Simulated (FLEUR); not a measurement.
## Magnetic state of SmAg from several starts

Does SmAg prefer parallel or opposed moments?

Main program and level: FLEUR MaX-R8.1; PBE with U = 6.7 eV, J = 0.7 eV on Sm f; all-electron FLAPW, Dirac cores, scalar-relativistic bands.

**1. Starting point**

It takes space group Pm-3m (No. 221, cubic). Conventional cell: a = 3.673 Å, b = 3.673 Å, c = 3.673 Å, α = 90.00°, β = 90.00°, γ = 90.00°. Nearest to Sm lie 8 Ag at 3.18 Å. Ag has 8 Sm at 3.18 Å nearest. Farther neighbours are not listed.

**2. Start 1: ferro +**

The parallel start is the test of whether parallel moments hold. A Hubbard U acts on the open shell, since semilocal functionals spread its electrons too much.

The file n_mmp_mat seeds the f occupations with whole cubic orbitals by Hund's first rule, so that the U acts from the first pass. inpgen writes inp.xml from crystal.txt; cutoffs, mixing, functional, smearing and local orbitals are then set in the file. The k list default-1 (kpts.xml, not shown) is a Γ-centred 6×6×6 mesh; where the ranks do not divide the number of points, some are split in two of half the weight.

Input file inp.xml:

```
<?xml version="1.0" encoding="UTF-8" standalone="no"?>
<fleurInput fleurInputVersion="0.39">
   <comment>
      SmAg
   </comment>
   <calculationSetup>
      <cutoffs Kmax="3.6" Gmax="10.8" GmaxXC="10.8" numbands="0"/>
      <scfLoop itmax="130" minDistance="0.0001" maxIterBroyd="15" imix="Anderson" alpha="0.05" precondParam="0.0" spinf="2.0" sdNocoIR="T"/>
      <coreElectrons ctail="T" frcor="F" kcrel="0" coretail_lmax="0"/>
      <xcFunctional name="pbe" relativisticCorrections="F"/>
      <magnetism jspins="2"/>
      <soc l_soc="F" theta="0.0" phi="0.0" spav="F"/>
      <expertModes spex="0" secvar="F"/>
      <geometryOptimization l_f="F" forcealpha="1.0" forcemix="BFGS" epsdisp="0.00001" epsforce="0.00001"/>
      <ldaU l_linMix="F" mixParam="0.05" spinf="1.0"/>
   </calculationSetup>
   <cell>
      <bzIntegration valenceElectrons="33.0" mode="hist" fermiSmearingEnergy="0.00110248">
         <kPointListSelection listName="default-1"/>
         <xi:include xmlns:xi="http://www.w3.org/2001/XInclude" href="kpts.xml"> </xi:include>
      </bzIntegration>
      <xi:include xmlns:xi="http://www.w3.org/2001/XInclude" href="sym.xml"> </xi:include>
      <bulkLattice scale="1.0">
         <bravaisMatrix>
            <row-1>    6.9409640556558001     0.0000000000000000     0.0000000000000000</row-1>
            <row-2>    0.0000000000000000     6.9409640556558001     0.0000000000000000</row-2>
            <row-3>    0.0000000000000000     0.0000000000000000     6.9409640556558001</row-3>
         </bravaisMatrix>
      </bulkLattice>
   </cell>
   <atomSpecies>
      <species name="Samarium (5.001" element="Sm" atomicNumber="62">
         <mtSphere radius="2.8" gridPoints="925" logIncrement="0.014"/>
         <atomicCutoffs lmax="10" lnonsphr="8"/>
         <electronConfig flipSpins="F">
            <coreConfig>(1s1/2) (2s1/2) (2p1/2) (2p3/2) (3s1/2) (3p1/2) (3p3/2) (4s1/2) (3d3/2) (3d5/2) (4p1/2) (4p3/2) (4d3/2) (4d5/2)</coreConfig>
            <valenceConfig>(5s1/2) (5p1/2) (5p3/2) (6s1/2) (4f5/2) (4f7/2)</valenceConfig>
            <stateOccupation state="(4f5/2)" spinUp="2.0719285714286" spinDown="0.4995"/>
            <stateOccupation state="(4f7/2)" spinUp="3.4285714285714" spinDown="0.0"/>
         </electronConfig>
         <energyParameters s="6" p="6" d="5" f="4"/>
         <ldaU l="3" U="6.7" J="0.7" l_amf="F"/>
         <lo type="SCLO" l="0" n="5" eDeriv="0"/>
         <lo type="SCLO" l="1" n="5" eDeriv="0"/>
      </species>
      <species name="Silver (Ag)" element="Ag" atomicNumber="47">
         <mtSphere radius="2.8" gridPoints="925" logIncrement="0.014"/>
         <atomicCutoffs lmax="10" lnonsphr="8"/>
         <electronConfig flipSpins="F">
            <coreConfig>(1s1/2) (2s1/2) (2p1/2) (2p3/2) (3s1/2) (3p1/2) (3p3/2) (4s1/2) (3d3/2) (3d5/2)</coreConfig>
            <valenceConfig>(4p1/2) (4p3/2) (5s1/2) (4d3/2) (4d5/2)</valenceConfig>
            <stateOccupation state="(5s1/2)" spinUp="0.500000" spinDown="0.500000"/>
         </electronConfig>
         <energyParameters s="5" p="5" d="4" f="4"/>
         <lo type="SCLO" l="1" n="4" eDeriv="0"/>
      </species>
   </atomSpecies>
   <atomGroups>
      <atomGroup species="Samarium (5.001">
         <relPos label="                   1">1.000/2.000 1.000/2.000 1.000/2.000</relPos>
         <force calculate="T" relaxXYZ="TTT"/>
      </atomGroup>
      <atomGroup species="Silver (Ag)">
         <relPos label="                   2">.0000000000 .0000000000 .0000000000</relPos>
         <force calculate="T" relaxXYZ="TTT"/>
      </atomGroup>
   </atomGroups>
   <output dos="F" band="F" slice="F">
      <bandDOS minEnergy="-.5*Htr" maxEnergy="0.5*Htr" sigma="0.015" storeEVData="T"/>
      <plotting iplot="0" polar="F">
         <plot TwoD="T" vec1="  1.0  0.0  0.0" vec2="  0.0  1.0  0.0" vec3="  0.0  0.0  1.0" zero="  0.0  0.0  0.0" file="plot"/>
      </plotting>
      <moessbauerParams electricFieldGradient="F" isomerShift="F" coreHyperfine="F" valenceHyperfine="F"/>
   </output>
</fleurInput>
```

Input file crystal.txt:

```
SmAg
&input film=F cartesian=F /
3.67300000000  0.00000000000  0.00000000000
0.00000000000  3.67300000000  0.00000000000
0.00000000000  0.00000000000  3.67300000000
1.8897261246
1.0 1.0 1.0

2
62 0.50000000000  0.50000000000  0.50000000000 : 5.001
47 0.00000000000  0.00000000000  0.00000000000

&kpt div1=6 div2=6 div3=6 gamma=T /
```

Started as:

```bash
> OMP_NUM_THREADS=1 inpgen -f crystal.txt > inpgen.log  # inp.xml is then edited as shown
> OMP_NUM_THREADS=1 mpirun -n 4 fleur_MPI > fleur.log
```

Log:

```text
Welcome to FLEUR        (www.flapw.de)
      MaX-Release 8.1          (www.max-centre.eu)

 ========== k-point set info ==========
 Selected k-point list: default-1
 k-point list type: mesh
 6 x 6 x 6
 Number of k points: 20

 ------------Calculation Setup---------------------------
 Number of MPI-tasks      :            4
 Number of PE/node        :            4
 Number of OMP-threads    :            1
 k-points in parallel     :            4
 pe's per k-point         :            1
 No of k-point loops      :            5
 Eigenvalue solver        :       lapack
 Number of basis functions:          292
 Approximate size of matrices (H+S) per k-point:         0.001 GB
 --------------------------------------------------------
 Iteration:     1   Distance:      29.86452150 me/bohr^3
 Iteration:     2   Distance:      26.94213496 me/bohr^3
 Iteration:     3   Distance:      55.99095306 me/bohr^3
 Iteration:     4   Distance:      56.93321691 me/bohr^3
 Invalid elements in DFT+U matrix after mixing:
 Reset of history
 Iteration:     5   Distance:      57.18696245 me/bohr^3
 Iteration:     6   Distance:      20.29906097 me/bohr^3
 Iteration:     7   Distance:      10.41462716 me/bohr^3
 Iteration:     8   Distance:       9.03606671 me/bohr^3
 Iteration:     9   Distance:       9.74049269 me/bohr^3
 Iteration:    10   Distance:       2.04155073 me/bohr^3
[... 11 iterations left out ...]
 Iteration:    22   Distance:       0.03935580 me/bohr^3
 Iteration:    23   Distance:       0.01488372 me/bohr^3
 Iteration:    24   Distance:       0.02439108 me/bohr^3
 Iteration:    25   Distance:       0.04088651 me/bohr^3
 Iteration:    26   Distance:       0.00602759 me/bohr^3
 Iteration:    27   Distance:       0.01195612 me/bohr^3
 Iteration:    28   Distance:       0.00130968 me/bohr^3
 Iteration:    29   Distance:       0.00079708 me/bohr^3
 Iteration:    30   Distance:       0.00026879 me/bohr^3
 Iteration:    31   Distance:       0.00003999 me/bohr^3

 ********************************************************************
 Run finished successfully
 Stop message:
   all done
 ********************************************************************

--- out.xml (last complete iteration) ---
<iteration numberForCurrentRun="   31" overallNumber="   31">
         [... left out ...]
         <bandgap value="0.0000000000" units="eV"/>
         <sumValenceSingleParticleEnergies value="-11.3326857748" units="Htr"/>
         <FermiEnergy value="0.3131768599" units="Htr"/>
         <valenceDensity>
            <mtCharges spin="1">
               <mtCharge atomType="1" total="10.0495514" s="1.0854715" p="2.9232354" d="0.3167121" f="5.7215994"/>
               <mtCharge atomType="2" total="8.2889974" s="0.3849202" p="3.2235706" d="4.6699274" f="0.0076007"/>
            </mtCharges>
            <mtCharges spin="2">
               <mtCharge atomType="1" total="4.1075118" s="1.0488521" p="2.8775855" d="0.1674349" f="0.0114484"/>
               <mtCharge atomType="2" total="8.1822661" s="0.3894873" p="3.1133192" d="4.6739091" f="0.0041857"/>
            </mtCharges>
            <spinDependentCharge spin="1" total="19.7147853" interstitial="1.3762364" mtSpheres="18.3385488"/>
            <spinDependentCharge spin="2" total="13.2852147" interstitial="0.9954368" mtSpheres="12.2897779"/>
            <totalCharge value="33.0000000000"/>
         </valenceDensity>
         [... left out ...]
         <allElectronCharges>
            <spinDependentCharge spin="1" total="57.7147853" interstitial="1.3763281" mtSpheres="56.3384572"/>
            <spinDependentCharge spin="2" total="51.2852147" interstitial="0.9955304" mtSpheres="50.2896843"/>
            <totalCharge value="108.9999999776"/>
         </allElectronCharges>
         <magneticMomentsInMTSpheres units="muBohr">
            <globalMagMoment atomType="1" vec="0.00000   0.00000   5.94204"/>
            <localMagMoment atomType="1" vec="0.00000   0.00000   5.94204"/>
            <globalMagMoment atomType="2" vec="0.00000   0.00000   0.10673"/>
            <localMagMoment atomType="2" vec="0.00000   0.00000   0.10673"/>
         </magneticMomentsInMTSpheres>
         <moessbauerParams unitsHFF="kG" unitsIS="e/bohr^3" unitsEFG="Htr/bohr^2">
         </moessbauerParams>
         <totalEnergy value="   -15751.9986768661" units="Htr">
            <sumOfEigenvalues value="    -9603.7233121508">
               <coreElectrons value="-9592.3906263760"/>
               <valenceElectrons value="-11.3326857748"/>
            </sumOfEigenvalues>
            <densityCoulombPotentialIntegral value="-25978.1749142889"/>
            <densityEffectivePotentialIntegral value="-26482.6324830466"/>
            <chargeDenXCDenIntegral value="-386.2815930932"/>
            <FockExchangeEnergyValence value="0.0000000000"/>
            <FockExchangeEnergyCore value="0.0000000000"/>
            <atomTypeDependentContributions atomType="1">
               <electronNucleiInteractionDifferentMTs value="12771.6157407641"/>
               <MadelungTerm value="-27.9232311840"/>
            </atomTypeDependentContributions>
            <atomTypeDependentContributions atomType="2">
               <electronNucleiInteractionDifferentMTs value="6444.1733531570"/>
               <MadelungTerm value="-12.3694255706"/>
            </atomTypeDependentContributions>
            <dftUCorrection value="-0.5429531515"/>
            <tkbTimesEntropy value="0.0012809788"/>
            <freeEnergy value="-15751.9999578449"/>
            <extrapolationTo0K value="-15751.9993173555"/>
         </totalEnergy>
         <ldaUDensityMatrix>
            <densityMatrixFor spin="1" atomType="1" uIndex="1" l="3" U="6.70000000" J="0.70000000">
               (+0.74236,+0.00000) (+0.00000,+0.00000) (+0.00000,+0.00000) (+0.00000,+0.00000) (-0.18691,+0.00000) (+0.00000,+0.00000) (+0.00000,+0.00000)
               (+0.00000,+0.00000) (+0.98077,+0.00000) (+0.00000,+0.00000) (+0.00000,+0.00000) (+0.00000,+0.00000) (+0.00289,+0.00000) (+0.00000,+0.00000)
               (+0.00000,+0.00000) (+0.00000,+0.00000) (+0.83888,+0.00000) (+0.00000,+0.00000) (+0.00000,+0.00000) (+0.00000,+0.00000) (-0.18691,+0.00000)
               (+0.00000,+0.00000) (+0.00000,+0.00000) (+0.00000,+0.00000) (+0.59758,+0.00000) (+0.00000,+0.00000) (+0.00000,+0.00000) (+0.00000,+0.00000)
               (-0.18691,+0.00000) (+0.00000,+0.00000) (+0.00000,+0.00000) (+0.00000,+0.00000) (+0.83888,+0.00000) (+0.00000,+0.00000) (+0.00000,+0.00000)
               (+0.00000,+0.00000) (+0.00289,+0.00000) (+0.00000,+0.00000) (+0.00000,+0.00000) (+0.00000,+0.00000) (+0.98077,+0.00000) (+0.00000,+0.00000)
               (+0.00000,+0.00000) (+0.00000,+0.00000) (-0.18691,+0.00000) (+0.00000,+0.00000) (+0.00000,+0.00000) (+0.00000,+0.00000) (+0.74236,+0.00000)
            </densityMatrixFor>
            <densityMatrixFor spin="2" atomType="1" uIndex="1" l="3" U="6.70000000" J="0.70000000">
               (+0.00142,+0.00000) (+0.00000,+0.00000) (+0.00000,+0.00000) (+0.00000,+0.00000) (+0.00002,+0.00000) (+0.00000,+0.00000) (+0.00000,+0.00000)
               (+0.00000,+0.00000) (+0.00218,+0.00000) (+0.00000,+0.00000) (+0.00000,+0.00000) (+0.00000,+0.00000) (-0.00079,+0.00000) (+0.00000,+0.00000)
               (+0.00000,+0.00000) (+0.00000,+0.00000) (+0.00141,+0.00000) (+0.00000,+0.00000) (+0.00000,+0.00000) (+0.00000,+0.00000) (+0.00002,+0.00000)
               (+0.00000,+0.00000) (+0.00000,+0.00000) (+0.00000,+0.00000) (+0.00143,+0.00000) (+0.00000,+0.00000) (+0.00000,+0.00000) (+0.00000,+0.00000)
               (+0.00002,+0.00000) (+0.00000,+0.00000) (+0.00000,+0.00000) (+0.00000,+0.00000) (+0.00141,+0.00000) (+0.00000,+0.00000) (+0.00000,+0.00000)
               (+0.00000,+0.00000) (-0.00079,+0.00000) (+0.00000,+0.00000) (+0.00000,+0.00000) (+0.00000,+0.00000) (+0.00218,+0.00000) (+0.00000,+0.00000)
               (+0.00000,+0.00000) (+0.00000,+0.00000) (+0.00002,+0.00000) (+0.00000,+0.00000) (+0.00000,+0.00000) (+0.00000,+0.00000) (+0.00142,+0.00000)
            </densityMatrixFor>
         </ldaUDensityMatrix>
         <ldaUDensityMatrixConvergence>
            <distance spin="1" distance="0.000003"/>
            <distance spin="2" distance="0.000000"/>
         </ldaUDensityMatrixConvergence>
         <densityConvergence units="me/bohr^3">
            <chargeDensity spin="1" distance="0.0000382230"/>
            <chargeDensity spin="2" distance="0.0000050912"/>
            <overallChargeDensity distance="0.0000370770"/>
            <spinDensity distance="0.0000399892"/>
         </densityConvergence>
      </iteration>
```

Wall time 19 s (4 MPI ranks of Arm Neoverse V2, shared host); peak memory 0.27 GiB.

Numbers from this step:

- free energy: -428633.7550 eV
- program's band gap on this mesh (in a metal only a level spacing): 0 eV
- magnetization: 6.430 μB
- final state: ferromagnetic
- largest moment: 5.942 μB

After 31 cycles the largest moment stands at 5.94 μB.

**3. Start 2: antiferro q=(0,1/2,1/2) +-**

Another pattern of signs weighs the neighbour shells otherwise.

The cell is doubled to 4 atoms to hold this order. The mesh is halved along the doubled vector, so that both cells sample the same points. The k list default-1 (kpts.xml, not shown) is a Γ-centred 6×3×6 mesh.

inp.xml, as its differences from that of step 2:

```diff
@@ -17,3 +17,3 @@
    <cell>
-      <bzIntegration valenceElectrons="33.0" mode="hist" fermiSmearingEnergy="0.00110248">
+      <bzIntegration valenceElectrons="66.0" mode="hist" fermiSmearingEnergy="0.00110248">
          <kPointListSelection listName="default-1"/>
@@ -25,4 +25,4 @@
             <row-1>    6.9409640556558001     0.0000000000000000     0.0000000000000000</row-1>
-            <row-2>    0.0000000000000000     6.9409640556558001     0.0000000000000000</row-2>
-            <row-3>    0.0000000000000000     0.0000000000000000     6.9409640556558001</row-3>
+            <row-2>    0.0000000000000000    13.8819281113116002     0.0000000000000000</row-2>
+            <row-3>    0.0000000000000000     6.9409640556558001     6.9409640556558001</row-3>
          </bravaisMatrix>
@@ -39,2 +39,16 @@
             <stateOccupation state="(4f7/2)" spinUp="3.4285714285714" spinDown="0.0"/>
+         </electronConfig>
+         <energyParameters s="6" p="6" d="5" f="4"/>
+         <ldaU l="3" U="6.7" J="0.7" l_amf="F"/>
+         <lo type="SCLO" l="0" n="5" eDeriv="0"/>
+         <lo type="SCLO" l="1" n="5" eDeriv="0"/>
+      </species>
+      <species name="Samarium (-5.001" element="Sm" atomicNumber="62">
+         <mtSphere radius="2.8" gridPoints="925" logIncrement="0.014"/>
+         <atomicCutoffs lmax="10" lnonsphr="8"/>
+         <electronConfig flipSpins="F">
+            <coreConfig>(1s1/2) (2s1/2) (2p1/2) (2p3/2) (3s1/2) (3p1/2) (3p3/2) (4s1/2) (3d3/2) (3d5/2) (4p1/2) (4p3/2) (4d3/2) (4d5/2)</coreConfig>
+            <valenceConfig>(5s1/2) (5p1/2) (5p3/2) (6s1/2) (4f5/2) (4f7/2)</valenceConfig>
+            <stateOccupation state="(4f5/2)" spinUp="0.4995" spinDown="2.0719285714286"/>
+            <stateOccupation state="(4f7/2)" spinUp="0.0" spinDown="3.4285714285714"/>
          </electronConfig>
@@ -59,3 +73,7 @@
       <atomGroup species="Samarium (5.001">
-         <relPos label="                   1">1.000/2.000 1.000/2.000 1.000/2.000</relPos>
+         <relPos label="                   1">1.000/2.000 .0000000000 1.000/2.000</relPos>
+         <force calculate="T" relaxXYZ="TTT"/>
+      </atomGroup>
+      <atomGroup species="Samarium (-5.001">
+         <relPos label="                   2">1.000/2.000 1.000/2.000 1.000/2.000</relPos>
          <force calculate="T" relaxXYZ="TTT"/>
@@ -63,3 +81,4 @@
       <atomGroup species="Silver (Ag)">
-         <relPos label="                   2">.0000000000 .0000000000 .0000000000</relPos>
+         <relPos label="                   3">.0000000000 .0000000000 .0000000000</relPos>
+         <relPos label="                   4">.0000000000 1.000/2.000 .0000000000</relPos>
          <force calculate="T" relaxXYZ="TTT"/>
```

Input file crystal.txt:

```
SmAg
&input film=F cartesian=F /
3.67300000000  0.00000000000  0.00000000000
0.00000000000  7.34600000000  0.00000000000
0.00000000000  3.67300000000  3.67300000000
1.8897261246
1.0 1.0 1.0

4
62 0.50000000000  0.00000000000  0.50000000000 : 5.001
62 0.50000000000  0.50000000000  0.50000000000 : -5.001
47 0.00000000000  0.00000000000  0.00000000000
47 0.00000000000  0.50000000000  0.00000000000

&kpt div1=6 div2=3 div3=6 gamma=T /
```

Log:

```text
[banner, memory and clock lines left out]
Welcome to FLEUR        (www.flapw.de)
      MaX-Release 8.1          (www.max-centre.eu)

 ========== k-point set info ==========
 Selected k-point list: default-1
 k-point list type: mesh
 6 x 3 x 6
 Number of k points: 32

 [... set-up left out ...]
 Iteration:     1   Distance:      36.22123804 me/bohr^3
 Iteration:     2   Distance:      33.41791954 me/bohr^3
 Iteration:     3   Distance:      21.18733895 me/bohr^3
 Iteration:     4   Distance:      22.14147420 me/bohr^3
 Iteration:     5   Distance:      42.77780996 me/bohr^3
 Iteration:     6   Distance:      10.16343529 me/bohr^3
 Iteration:     7   Distance:      10.25496716 me/bohr^3
 Iteration:     8   Distance:      12.72677653 me/bohr^3
[... lines left out ...]
[... 110 iterations left out ...]
[... lines left out ...]
 Iteration:   125   Distance:       0.18161934 me/bohr^3
 Iteration:   126   Distance:       0.17415595 me/bohr^3
 Iteration:   127   Distance:       0.15694530 me/bohr^3
 Iteration:   128   Distance:       0.17422865 me/bohr^3
 Iteration:   129   Distance:       0.17367009 me/bohr^3
 Iteration:   130   Distance:       0.02452602 me/bohr^3

 ********************************************************************
 Run finished successfully
 Stop message:
   all done
 ********************************************************************

--- out.xml (last complete iteration) ---
<iteration numberForCurrentRun="  130" overallNumber="  130">
         [... left out ...]
         <bandgap value="0.0191727187" units="eV"/>
         <sumValenceSingleParticleEnergies value="-25.0004137479" units="Htr"/>
         <FermiEnergy value="0.3170838006" units="Htr"/>
         [... left out ...]
         <magneticMomentsInMTSpheres units="muBohr">
            <globalMagMoment atomType="1" vec="0.00000   0.00000   5.31353"/>
            <globalMagMoment atomType="2" vec="0.00000   0.00000  -5.31431"/>
            <globalMagMoment atomType="3" vec="0.00000   0.00000   0.00002"/>
         </magneticMomentsInMTSpheres>
         [... left out ...]
         <totalEnergy value="   -31504.1047086823" units="Htr">
            <sumOfEigenvalues value="   -19224.8515678542">
               <coreElectrons value="-19199.8511541063"/>
               <valenceElectrons value="-25.0004137479"/>
            </sumOfEigenvalues>
         [... left out ...]
            <freeEnergy value="-31504.1054790630"/>
            <extrapolationTo0K value="-31504.1050938726"/>
         </totalEnergy>
         [... left out ...]
         <ldaUDensityMatrixConvergence>
            <distance spin="1" distance="0.002723"/>
            <distance spin="2" distance="0.001212"/>
         </ldaUDensityMatrixConvergence>
         <densityConvergence units="me/bohr^3">
            <chargeDensity spin="1" distance="0.0224269416"/>
            <chargeDensity spin="2" distance="0.0080280274"/>
            <overallChargeDensity distance="0.0230934692"/>
            <spinDensity distance="0.0245260179"/>
         </densityConvergence>
      </iteration>
```

Run time: 6.5 min. Hardware: 4 MPI ranks; peak memory 0.45 GiB.

The run stopped without converging, so none of its numbers is a property of the system.

After 130 cycles the density distance stands at 0.025 me/bohr³, above the threshold of 0.0001.

[end of part 1 of 2]

[Logs and program files are shortened in this print: banners, set-up blocks, solver, clock and traceback lines can be left out without a mark of their own.]

[Logs are printed without paths, hosts, clocks, repeated set-up lines and the standing remarks that a program may print on its own settings, such as how far it seeks lower states.]

[Hosts, paths, dates, database ids (printed as entryN), source tags and the programs' standing remarks are cut or masked in the printed files.]

[Where a cell is said to come from a database of computed structures, the database is the Materials Project.]
